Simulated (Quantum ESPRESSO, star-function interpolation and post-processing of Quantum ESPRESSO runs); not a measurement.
# Conductivity per relaxation time and electron mobility in n-type silicon from the masses of its conduction valleys

Heavily doped n-type silicon serves as contact, resistor and thermoelectric leg. Its conductivity depends on the band structure, which can be computed once, and on scattering, which changes with doping and sample quality. Dividing the conductivity by the relaxation time τ isolates the first part. The conduction valleys are elongated, so we must also find which average of their masses belongs in the formula.

## From the Boltzmann equation to a mass

For a weak field and a constant τ, the linearised Boltzmann equation gives

σ_ab = e²τ Σ v_a v_b (−∂f/∂E)

where the sum runs over all states per unit volume, spin included, and f is the Fermi function. Since ħv_b = ∂E/∂k_b, the product v_b(−∂f/∂E) equals −(1/ħ) ∂f/∂k_b. An integration by parts over the periodic Brillouin zone then gives

σ_ab = e²τ Σ f (1/ħ²) ∂²E/∂k_a∂k_b

Each carrier contributes its inverse mass. We now take the valleys as parabolic. The second derivative is then constant within a valley and leaves the sum, and what remains is the number of carriers, whatever the degeneracy.

Silicon has six equivalent valleys on the lines from Γ to X, each a whole ellipsoid inside the zone and each holding a sixth of the electrons. For a field along x, two valleys respond with the longitudinal mass m_l and four with the transverse mass m_t. Hence

1/m_c = (1/3)(1/m_l + 2/m_t)

σ̄/τ = ne²/m_c

The conductivity mass m_c is thus a harmonic mean. Cubic symmetry makes the total isotropic, although no single valley is.

## Data

| quantity | symbol | value | unit | origin |
| --- | --- | --- | --- | --- |
| temperature | T | 300 | K | chosen condition |
| electron density | n | 3.00×10¹⁹ | cm⁻³ | chosen condition |
| relaxation time | τ | 50 | fs | chosen condition |
| longitudinal mass of the conduction valley at the point 0.84 of the way from Γ to X | m_l | 0.941 | m₀ | computed [1] |
| transverse mass (twofold) of the conduction valley at the point 0.84 of the way from Γ to X | m_t | 0.189 | m₀ | computed [1] |
| number of equivalent valleys | g | 6 | – | computed [1] |
| distance from the conduction edge to the next valleys, 4 at the L point (context) | ΔE_next | 0.997 | eV | computed [1] |
| non-parabolicity α of E(1 + αE) = ħ²k²/2m, from the computed band at two small steps from the extremum, mean over the light directions, conduction valley (context) | α | 0.61 | 1/eV | computed [1] |
| fundamental gap, indirect, from the Γ point to the point 0.84 of the way from Γ to X (context) | E_g | 0.466 | eV | computed [1] |
| measured gap of the crystal, as context (indirect optical gap from Tauc plot of Kubelka-Munk function) | E_g^exp | 1.12 | eV | measured [2] |

[1] Computed: Quantum ESPRESSO 7.5, DFT PBEsol, scalar-relativistic, plane waves, GBRV ultrasoft pseudopotentials.

[2] Measured: "Enhanced near-infrared absorber: two-step fabricated structured black silicon and its device application" (2018, PubMed Central 6179974); 300 K; absorptance spectroscopy with Tauc analysis; unstructured n-type silicon wafer, reference for black silicon; Extrapolated Tauc tangent of Kubelka-Munk function at room temperature; phonon-assisted absorption edge, not corrected for phonon or exciton energies; reference sample fo; not quite like for like: effective_parameter.

Constants: m_0 = 9.1094×10⁻³¹ kg; e = 1.6022×10⁻¹⁹ C.

The density, temperature and relaxation time are chosen conditions. Temperature does not enter the parabolic estimate.

## The numbers

The conductivity mass is

m_c = 3 / (1/0.941 + 2/0.189) m₀ = 0.258 m₀

The density-of-states mass of one valley, a geometric mean, is different:

m_d = (m_l m_t²)^(1/3) = (0.941 × 0.189²)^(1/3) m₀ = 0.323 m₀

It counts states and so helps to fix the Fermi level, but it does not measure the response to a field.

With n = 3.00×10¹⁹ cm⁻³ = 3.00×10²⁵ m⁻³, carriers of the free-electron mass would give

ne²/m₀ = 3.00×10²⁵ × (1.6022×10⁻¹⁹)² / (9.1094×10⁻³¹) = 8.454×10¹⁷ 1/(Ω m s)

Dividing by m_c/m₀ gives the conductivity per relaxation time:

σ̄/τ = 8.454×10¹⁷ / 0.258 = 3.28×10¹⁸ 1/(Ω m s)

For τ = 50 fs = 50×10⁻¹⁵ s, the mobility is

μ = eτ/m_c = (1.6022×10⁻¹⁹ × 50×10⁻¹⁵) / (0.258 × 9.1094×10⁻³¹) × 10⁴ = 341 cm²/(V s)

where the factor 10⁴ converts m² to cm². The resistivity, with a factor 100 from Ω m to Ω cm, is

ρ = 100 / (3.28×10¹⁸ × 50×10⁻¹⁵) = 6.10×10⁻⁴ Ω cm

## Against the full bands

The reference is also a calculation. It solves the same Boltzmann equation with a constant τ, but uses the whole band structure from the same functional, interpolated from an 18 × 18 × 18 mesh to 108 × 108 × 108 points.

| quantity | this estimate | held against | unit | estimate less reference |
| --- | --- | --- | --- | --- |
| mean of the diagonal of σ/τ | 3.28×10¹⁸ | 2.96×10¹⁸ (a) | 1/(Ω m s) | +3.20×10¹⁷ (+10.8 %) |

(a) Full calculation: star-function interpolation and post-processing of Quantum ESPRESSO runs, DFT PBEsol, scalar-relativistic, plane waves, GBRV ultrasoft pseudopotentials.

The estimate is about a tenth too high. The curvature of the valley changes with energy, and the computed non-parabolicity α lets us size this effect. If E(1 + αE) replaces E in the parabolic law, the velocity becomes

v = ħk / [m(1 + 2αE)]

Integrating n = Σ f by parts gives n = Σ ħk_x v_x (−∂f/∂E). Putting the new velocity into the conductivity then yields

σ/τ = (ne²/m) ⟨1/(1 + 2αE)⟩

with the average weighted by ħk_x v_x (−∂f/∂E). To lowest order this weight, taken over energy, is E^(3/2)(−∂f/∂E), and for a dilute electron gas the mean energy is (5/2)k_BT. With k_BT ≈ 0.026 eV at 300 K this is roughly 0.065 eV. The reduction is then about

2α⟨E⟩ ≈ 2 × 0.6 × 0.065 ≈ 0.08

Partial degeneracy at this density strengthens the effect a little, and the next order in αE weakens it a little. Non-parabolicity therefore has the right sign and accounts for most of the miss. This is an argued size, since α was taken along the light directions only and applied to the whole ellipsoid. The small remainder may lie in that simplification or in the interpolation; we cannot separate them here.

The size of the miss would not by itself have identified the right mass. Using m_d would give roughly 2.6×10¹⁸ 1/(Ω m s), about as far below the reference as our estimate is above it. The derivation decides for m_c, and the non-parabolic correction supports it: it brings the m_c estimate towards the reference and would take the m_d estimate further away.

## How far the model holds

The next valleys, at L, lie 0.997 eV above the conduction edge, nearly forty times k_BT, and are empty. Non-parabolicity is the nearer limit. Its effect remains at low density, because the thermal energy remains, and it grows with heating or heavier doping.

The computed gap of 0.466 eV is far below the measured optical edge of 1.12 eV, as is usual for a semilocal functional. This matters less for the masses than it may seem. The gap is indirect, while m_t is governed by coupling to states at the same wave vector, across a much larger energy. Since estimate and reference share one functional, their comparison tests the band model, not the accuracy of the masses themselves.

Both calculations place the carriers in unchanged bands. Band tails, gap narrowing and incomplete ionisation, all of which can matter in heavily doped silicon, are absent from both.

## What limits the accuracy

For σ̄/τ, the important input is m_t, which supplies about nine tenths of the inverse conductivity mass. An increase of 1 % in m_t lowers the result by about 0.9 %; the same change in m_l lowers it by only about 0.1 %. An error of a few per cent in the masses therefore matters less than the neglected non-parabolicity.

For the mobility and resistivity, the limit is τ: μ is proportional to τ, and ρ to 1/τ. The mobility of 341 cm²/(V s) belongs to the chosen 50 fs and does not predict that of a real wafer. At this doping, scattering by ionised donors keeps measured mobilities well below this value. Real scattering also depends on energy and on direction within a valley, so a measured mobility gives an effective τ, not a single scattering time shared by all electrons.

Wall times in the study that this comes from, which may hold more runs than are used here (Quantum ESPRESSO's pw.x, PBEsol, Si, 2 atoms, cutoff 40 Ry), all on 4 MPI ranks of Arm Neoverse V1, shared host:

| run | k-mesh | dense mesh | wall time |
| --- | --- | --- | --- |
| cell relaxation | 10×10×10 | – | 6.7 s |
| SCF | 10×10×10 | – | 2.6 s |
| states at fixed density | 18×18×18 | 18×18×18 | 8.3 s |
| bands at fixed density | – | – | 7.5 s |

Each time is that of one step. Some steps read the files of earlier runs, which need not all be listed here.
